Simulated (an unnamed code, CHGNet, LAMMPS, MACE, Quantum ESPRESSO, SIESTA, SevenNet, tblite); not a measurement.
# Quantum ESPRESSO on Li+ BF4- in dimethyl sulfoxide at 330 K (96 atoms): settings compared

How far do other settings of Quantum ESPRESSO move the forces in Li+ BF4- in dimethyl sulfoxide at 330 K (96 atoms)? One run of the same program serves as the yardstick.

Program: Quantum ESPRESSO 7.5. Level of theory: the method is named at each step. Results are calculated unless marked as measured.

## 1. The starting structure

The cell holds 96 atoms: 18 C, 9 S, 9 O, 54 H, 1 B, 4 F and 1 Li. Cell: a = 10.470 Å, b = 10.470 Å, c = 10.470 Å, α = 90.0°, β = 90.0°, γ = 90.0°. 9 dimethyl sulfoxide, 1 Li+, 1 BF4- placed at random, at 1.15 g/cm³; overlaps pushed apart, then 10 ps at 550 K with stiff harmonic cages for PF6 and BF4 with UFF radii; Joung-Cheatham ions (J. Phys. Chem. B 112, 9020 (2008)); MMFF94 bonds, angles, torsions, charges and radii (Halgren, J. Comput. Chem. 17, 490 (1996)) in harmonic and 12-6 forms; charges of ions scaled by 0.8. Snapshot after 30 ps at 330 K and fixed volume.

The yardstick, on the same geometry:

| Property | Result |
| --- | --- |
| method | Kohn-Sham DFT, PBE, SSSP efficiency 1.3.0 pseudopotentials, plane waves (Quantum ESPRESSO 7.5); sssp-pbe-1.3.0-efficiency, cutoffs 60/480 Ry, Γ point |
| r.m.s. force component | 0.7834 eV/Å |
| longest force | 3.281 eV/Å |
| pressure | 2.542 GPa |
| gap (highest filled to lowest empty level) | 3.772 eV |
| time | 4.7 min on 2 MPI ranks of Arm Neoverse N1, shared host |
| CPU time | 9.4 min |

## 2. PBE, sssp-1.3.0-efficiency, 35/280 Ry

Method: Kohn-Sham DFT, PBE, SSSP efficiency 1.3.0 pseudopotentials, plane waves.

File pw.in:

```
&control
  calculation = 'scf'
  pseudo_dir = './pseudo'
  outdir = './tmp'
  disk_io = 'none'
  tprnfor = .true.
  tstress = .true.
/
&system
  ibrav = 0
  nat = 96
  ntyp = 7
  ecutwfc = 35
  ecutrho = 280
  nosym = .true.
  occupations = 'smearing'
  smearing = 'fd'
  degauss = 0.003675
/
&electrons
  conv_thr = 4.8e-07
  electron_maxstep = 100
  mixing_beta = 0.4
  mixing_mode = 'plain'
  diagonalization = 'david'
/
ATOMIC_SPECIES
C 12.011 C.upf
S 32.060 S.upf
O 15.999 O.upf
H 1.008 H.upf
B 10.810 B.upf
F 18.998 F.upf
Li 6.940 Li.upf
CELL_PARAMETERS angstrom
10.46989 0.00000 0.00000
0.00000 10.46989 0.00000
0.00000 0.00000 10.46989
ATOMIC_POSITIONS crystal
C 0.06560 0.24936 0.73910
S 0.91705 0.15904 0.77664
C 0.94559 0.19591 0.95378
O 0.81628 0.25305 0.72733
H 0.09263 0.22379 0.64930
H 0.04652 0.34991 0.74254
H 0.14640 0.23515 0.79261
H 0.00140 0.28269 0.95859
H 0.00470 0.12481 0.00194
H 0.85440 0.20824 0.00569
C 0.46599 0.67287 0.16160
S 0.53134 0.73990 0.30406
C 0.41355 0.67572 0.41310
O 0.66468 0.69056 0.32702
H 0.36918 0.71628 0.15975
H 0.51414 0.71015 0.07217
H 0.47161 0.56987 0.16471
H 0.31145 0.70862 0.39745
H 0.44264 0.70574 0.50816
H 0.41634 0.57328 0.39702
C 0.88394 0.64292 0.64308
S 0.72709 0.57814 0.60019
C 0.78678 0.45329 0.50334
O 0.65395 0.52073 0.71768
H 0.87799 0.72398 0.70817
H 0.93701 0.56362 0.68621
H 0.92191 0.67609 0.55425
H 0.70172 0.42322 0.45894
H 0.82788 0.37832 0.56298
H 0.84933 0.48238 0.43078
C 0.16198 0.61260 0.88382
S 0.22573 0.64361 0.72026
C 0.37834 0.57502 0.76743
O 0.15380 0.56524 0.62453
H 0.05754 0.61123 0.88215
H 0.19275 0.51790 0.91157
H 0.18399 0.68413 0.95127
H 0.37024 0.47434 0.79488
H 0.42087 0.62313 0.84661
H 0.44060 0.59064 0.68644
C 0.26236 0.34771 0.41109
S 0.29306 0.39042 0.24957
C 0.21989 0.25625 0.16990
O 0.22583 0.51245 0.22288
H 0.16146 0.37076 0.43226
H 0.27449 0.24765 0.42889
H 0.32304 0.40552 0.47528
H 0.26579 0.23326 0.08095
H 0.11870 0.27945 0.15271
H 0.23947 0.17685 0.23281
C 0.10715 0.97698 0.46612
S 0.00853 0.06672 0.35691
C 0.86605 0.97559 0.38502
O 0.99364 0.19677 0.40708
H 0.06919 0.98709 0.56136
H 0.10674 0.88287 0.41840
[... 36 atom lines left out ...]
F 0.21876 0.95547 0.04467
F 0.31389 0.10569 0.89160
F 0.37495 0.89284 0.89066
Li 0.72731 0.38408 0.83763
K_POINTS gamma
```

The run is started by

```
> OMP_NUM_THREADS=1 mpirun -np 2 pw.x -in pw.in > output.txt
```

What it wrote:

```text
Program PWSCF
     gamma-point specific algorithms are used
     Parallelization info
     sticks:   dense  smooth     PW     G-vecs:    dense   smooth      PW
     Min        4358    2186    546               306362   108446   13598
     Max        4359    2187    547               306371   108449   13603
     Sum        8717    4373   1093               612733   216895   27201
     bravais-lattice index     =            0
     lattice parameter (alat)  =      19.7852  a.u.
     unit-cell volume          =    7745.0274 (a.u.)^3
     number of atoms/cell      =           96
     number of atomic types    =            7
     number of electrons       =       268.00
     number of Kohn-Sham states=          161
     kinetic-energy cutoff     =      35.0000  Ry
     charge density cutoff     =     280.0000  Ry
     scf convergence threshold =      4.8E-07
     mixing beta               =       0.4000
     number of iterations used =            8  plain     mixing
     Exchange-correlation=  SLA  PW   PBX  PBC
                           (   1   4   3   4   0   0   0)
     crystal axes: (cart. coord. in units of alat)
               a(1) = (   1.000000   0.000000   0.000000 )
               a(2) = (   0.000000   1.000000   0.000000 )
               a(3) = (   0.000000   0.000000   1.000000 )
     reciprocal axes: (cart. coord. in units 2 pi/alat)
               b(1) = (  1.000000  0.000000  0.000000 )
               b(2) = (  0.000000  1.000000  0.000000 )
               b(3) = (  0.000000  0.000000  1.000000 )
     PseudoPot. # 1 for C :
     Pseudo is Projector augmented-wave + core cor, Zval =  4.0
     PseudoPot. # 2 for S :
     Pseudo is Ultrasoft + core correction, Zval =  6.0
     PseudoPot. # 3 for O :
     Pseudo is Projector augmented-wave + core cor, Zval =  6.0
     PseudoPot. # 4 for H :
     Pseudo is Ultrasoft, Zval =  1.0
     PseudoPot. # 5 for B :
     Pseudo is Ultrasoft + core correction, Zval =  3.0
     PseudoPot. # 6 for F :
     Pseudo is Ultrasoft, Zval =  7.0
     PseudoPot. # 7 for Li:
     Pseudo is Ultrasoft, Zval =  3.0
     atomic species   valence    mass     pseudopotential
     C                 4.00    12.01100     C ( 1.00)
     S                 6.00    32.06000     S ( 1.00)
     O                 6.00    15.99900     O ( 1.00)
     H                 1.00     1.00800     H ( 1.00)
     B                 3.00    10.81000     B ( 1.00)
     F                 7.00    18.99800     F ( 1.00)
     Li                3.00     6.94000     Li( 1.00)
     No symmetry found
   Cartesian axes
     number of k points=     1  Fermi-Dirac smearing, width (Ry)=  0.0037
                       cart. coord. in units 2pi/alat
        k(    1) = (   0.0000000   0.0000000   0.0000000), wk =   2.0000000
     Dense  grid:   306367 G-vectors     FFT dimensions: ( 108, 108, 108)
     Smooth grid:   108448 G-vectors     FFT dimensions: (  75,  75,  75)
     Check: negative core charge=   -0.000003
     Initial potential from superposition of free atoms
     starting charge     267.5474, renormalised to     268.0000
     Starting wfcs are  223 randomized atomic wfcs
     Self-consistent Calculation
     iteration #  1     ecut=    35.00 Ry     beta= 0.40
     total energy              =   -1200.31149896 Ry
     estimated scf accuracy    <      13.80082731 Ry
     iteration #  2     ecut=    35.00 Ry     beta= 0.40
     total energy              =   -1202.73524742 Ry
     estimated scf accuracy    <       1.34863183 Ry
     iteration #  3     ecut=    35.00 Ry     beta= 0.40
     total energy              =   -1202.80122781 Ry
     estimated scf accuracy    <       0.36105514 Ry
     iteration #  4     ecut=    35.00 Ry     beta= 0.40
     total energy              =   -1202.80292557 Ry
     estimated scf accuracy    <       0.07871793 Ry
     iteration #  5     ecut=    35.00 Ry     beta= 0.40
     total energy              =   -1202.80913130 Ry
     estimated scf accuracy    <       0.00480374 Ry
     iteration #  6     ecut=    35.00 Ry     beta= 0.40
     total energy              =   -1202.80986249 Ry
     estimated scf accuracy    <       0.00063119 Ry
     iteration #  7     ecut=    35.00 Ry     beta= 0.40
     total energy              =   -1202.80996415 Ry
     estimated scf accuracy    <       0.00008448 Ry
     iteration #  8     ecut=    35.00 Ry     beta= 0.40
     total energy              =   -1202.80997746 Ry
     estimated scf accuracy    <       0.00001523 Ry
     iteration #  9     ecut=    35.00 Ry     beta= 0.40
     total energy              =   -1202.80998060 Ry
     estimated scf accuracy    <       0.00000176 Ry
     iteration # 10     ecut=    35.00 Ry     beta= 0.40
     End of self-consistent calculation
          k = 0.0000 0.0000 0.0000 ( 13601 PWs)   bands (ev):
   -43.0862 -23.9955 -22.7305 -22.4901 -22.0867 -21.2032 -20.9229 -20.8130
   -20.4816 -20.4628 -20.2819 -20.2574 -20.1903 -19.8695 -15.0115 -15.0016
   -14.9459 -14.7167 -14.6986 -14.6359 -14.5138 -14.3546 -14.3471 -13.0038
   -12.9397 -12.7692 -12.6275 -12.5774 -12.5447 -12.4702 -12.3771 -12.3270
   -10.4597 -10.2618 -10.0510  -9.9273  -9.7614  -9.6857  -9.6344  -9.5696
    -9.4595  -7.3779  -7.0350  -6.9214  -6.7603  -6.6647  -6.6077  -6.5799
    -6.5385  -6.4901  -6.4570  -6.4124  -6.3767  -6.3239  -6.2781  -6.2294
    -6.2206  -6.1794  -6.1706  -6.0854  -6.0795  -6.0358  -5.9936  -5.9887
    -5.9497  -5.9218  -5.8533  -5.8492  -5.7935  -5.7520  -5.7171  -5.6837
    -5.6242  -5.5337  -5.5150  -5.4202  -5.2915  -5.1664  -5.1179  -5.0885
    -5.0557  -4.9487  -4.9031  -4.8594  -4.8113  -4.7489  -4.7234  -4.6916
    -4.6425  -4.6277  -4.5872  -4.5487  -4.3804  -4.2653  -4.2273  -4.1971
[...]
-1.7092  -1.6233  -1.5709  -1.4663  -1.3685  -1.1483  -0.8857  -0.7135
    -0.4512  -0.3976  -0.2761  -0.2147  -0.1254  -0.0107   3.7598   3.9287
     4.1955   4.2668   4.3178   4.4161   4.5095   4.6020   4.6599   4.7248
     4.7758   4.9146   4.9859   4.9907   5.0951   5.1198   5.2092   5.2383
     5.3229   5.3637   5.4421   5.6044   5.6311   5.6557   5.7303   5.7956
     5.8716
     the Fermi energy is     1.6880 ev
!    total energy              =   -1202.80998101 Ry
     estimated scf accuracy    <       0.00000024 Ry
     smearing contrib. (-TS)   =      -0.00000000 Ry
     internal energy E=F+TS    =   -1202.80998101 Ry
     The total energy is F=E-TS. E is the sum of the following terms:
     one-electron contribution =    -871.46178259 Ry
     hartree contribution      =     525.31074831 Ry
     xc contribution           =    -309.87351184 Ry
     ewald contribution        =    -350.06600513 Ry
     one-center paw contrib.   =    -196.71942977 Ry
     convergence has been achieved in  10 iterations
     Forces acting on atoms (cartesian axes, Ry/au):
     atom    1 type  1   force =    -0.08363413    0.00115397    0.01658317
     atom    2 type  2   force =     0.05292247    0.07501477    0.05097979
     atom    3 type  1   force =    -0.02238850   -0.01643355   -0.00110125
     atom    4 type  3   force =    -0.00086552   -0.02359577    0.01655208
     atom    5 type  4   force =     0.02025177   -0.02545723   -0.12578698
     atom    6 type  4   force =    -0.02890936    0.02888062   -0.00125111
     atom    7 type  4   force =     0.07586130   -0.04252751    0.08538867
     atom    8 type  4   force =    -0.00550668    0.02071397   -0.00767601
     atom    9 type  4   force =    -0.00081267   -0.02655620   -0.01244649
     atom   10 type  4   force =     0.00767082   -0.00530742   -0.01671494
     atom   11 type  1   force =     0.00248827    0.04530116   -0.04253433
     atom   12 type  2   force =     0.00032760    0.08718233   -0.02463146
[...]
atom   92 type  6   force =    -0.06709297   -0.02192203   -0.02046485
     atom   93 type  6   force =     0.03391908    0.01137987   -0.03089218
     atom   94 type  6   force =     0.01407145   -0.00659789    0.04951450
     atom   95 type  6   force =     0.04946251   -0.02724496    0.03123267
     atom   96 type  7   force =     0.00041091    0.00680691   -0.03667751
     Total force =     0.523206     Total SCF correction =     0.000859
     Computing stress (Cartesian axis) and pressure
          total   stress  (Ry/bohr**3)                   (kbar)     P=       -0.78
  -0.00000756   0.00002250  -0.00000530           -1.11        3.31       -0.78
   0.00002250   0.00003174   0.00001988            3.31        4.67        2.92
  -0.00000530   0.00001988  -0.00004003           -0.78        2.92       -5.89
     Message from routine punch:
     Nothing written, as per user request (disk_io='none')
```

It took 2.2 min on 2 MPI ranks of Arm Neoverse N1, shared host; peak memory 1.4 GiB; 4.3 min of CPU time.

Banners, paths, timers and routine set-up lines are dropped from the logs unmarked, and long logs keep their key lines alone; longer cuts are marked.

Numbers from this run, and their distance from the reference:

```yaml
r_m_s_force_component: 0.7927 eV/Å
r_m_s_difference_of_force_components: 16.91 meV/Å
longest_difference_of_force_vectors: 61.89 meV/Å
force_difference_over_r_m_s_force: 2.159 %
slope_of_forces_against_the_reference_s: 1.012
correlation_of_force_components: 0.9998
spacing_of_highest_filled_and_lowest_empty_level: 3.771 eV
gap_difference: -0.0013 eV
pressure: -0.0777 GPa
pressure_difference: -2.62 GPa
energy_less_the_same_level_run_s: 33.09 meV/atom
r_m_s_force_difference_from_the_same_level_run: 16.91 meV/Å
```

This is a coarse setting, run to see what it loses.

Length of the force difference by element (eV/Å):

| element | atoms | mean | most |
| --- | --- | --- | --- |
| B | 1 | 0.0029 | 0.0029 |
| C | 18 | 0.035 | 0.062 |
| F | 4 | 0.0079 | 0.013 |
| H | 54 | 0.030 | 0.060 |
| Li | 1 | 0.0043 | 0.0043 |
| O | 9 | 0.0097 | 0.014 |
| S | 9 | 0.013 | 0.022 |

Levels nearest the highest filled one (eV from it): -1.56, -1.46, -1.36, -1.14, -0.88, -0.70, -0.44, -0.39, -0.27, -0.20, -0.11, 0.00, 3.77, 3.94, 4.21, 4.28, 4.33, 4.43, 4.52, 4.61, 4.67, 4.74, 4.79, 4.93.

Local excerpt of 10 atoms (numbers count through the whole input) about H5, which bears the longest force; x, y, z are measured from there.

| atom | x | y | z | distance (Å) | bonds | Fx | Fy | Fz (eV/Å) |
| --- | --- | --- | --- | --- | --- | --- | --- | --- |
| H5 | 0.00 | 0.00 | 0.00 | 0.00 | 1 | 0.52 | -0.65 | -3.23 |
| C1 | -0.28 | 0.27 | 0.94 | 1.02 | 4 | -2.15 | 0.03 | 0.43 |
| H7 | 0.56 | 0.12 | 1.50 | 1.61 | 1 | 1.95 | -1.09 | 2.20 |
| H6 | -0.48 | 1.32 | 0.98 | 1.71 | 1 | -0.74 | 0.74 | -0.03 |
| S2 | -1.84 | -0.68 | 1.33 | 2.37 | 3 | 1.36 | 1.93 | 1.31 |
| H55 | -0.25 | -2.48 | -0.92 | 2.66 | 1 | -0.15 | -0.46 | 0.63 |
| O54 | -1.04 | -0.28 | -2.54 | 2.75 | 1 | -0.45 | 1.90 | 0.84 |
| H45 | 0.72 | 1.54 | -2.27 | 2.84 | 1 | 0.20 | 0.03 | -0.03 |
| H46 | 1.90 | 0.25 | -2.31 | 3.00 | 1 | 0.47 | -0.77 | 0.01 |
| O4 | -2.89 | 0.31 | 0.82 | 3.02 | 2 | -0.02 | -0.61 | 0.43 |

Forces lie 2.2 % from the reference's, at 0.46 times its CPU time.

Within one program, basis, potentials and functional, energies share a zero. Each run against its twin at the usual cutoff or grid and solver:

| run | twin | Δ energy (meV/atom) | Δ force, r.m.s. (meV/Å) | CPU time over the twin's |
| --- | --- | --- | --- | --- |
| QE PBE, sssp-1.3.0-efficiency, 35/280 Ry | sssp-1.3.0-efficiency, 60/480 Ry | 33.1 | 16.9 | 0.46 |

## 3. What came out

- force difference from the reference: QE PBE, sssp-1.3.0-efficiency, 35/280 Ry (coarse), 2.2 %
- its CPU time: 4.3 min

What this shows: Runs with settings chosen to be coarse differ by 2.2 % (QE PBE, sssp-1.3.0-efficiency, 35/280 Ry). One electronic-structure run takes under half the reference's CPU time: QE PBE, sssp-1.3.0-efficiency, 35/280 Ry, at 2.2 % in 4.3 min against 9.4 min; its pressure misses by -2.6 GPa. PBE gaps agree with the reference's 3.77 eV within 0.002 eV. In pressure, QE PBE, sssp-1.3.0-efficiency, 35/280 Ry misses by -2.6 GPa, at the same functional; a cutoff this low leaves a large Pulay stress. The reference's pressure holds the uncorrected Pulay stress of its 60 Ry basis, so small pressure differences, and their order, may be the reference's own error. The network of contacts between molecules at the start is that of the classical potential that made the cell, and needn't be the one that DFT or experiment would give. The reference's PBE has no dispersion term, which matters for the binding between molecules or layers. The density was typed from a rule of thumb and may lie off the real one at this temperature. The electronic-structure runs sample only Γ, in a cell whose shortest periodic width is 10 Å.

[Also dropped from logs without a mark: logging warnings of Python, and SIESTA's first energy breakdown and zero terms.]

[Logs are printed without paths, hosts, clocks, repeated set-up lines and the standing remarks that a program may print on its own settings, such as how far it seeks lower states.]

[Hosts, paths, dates, database ids (printed as entryN), source tags and the programs' standing remarks are cut or masked in the printed files.]

[The MMFF94 radii named for the starting cell were scaled by 0.96; in molecules described by MMFF94, hydrogen bound to N, O or S took a small fixed 12-6 site in their place.]
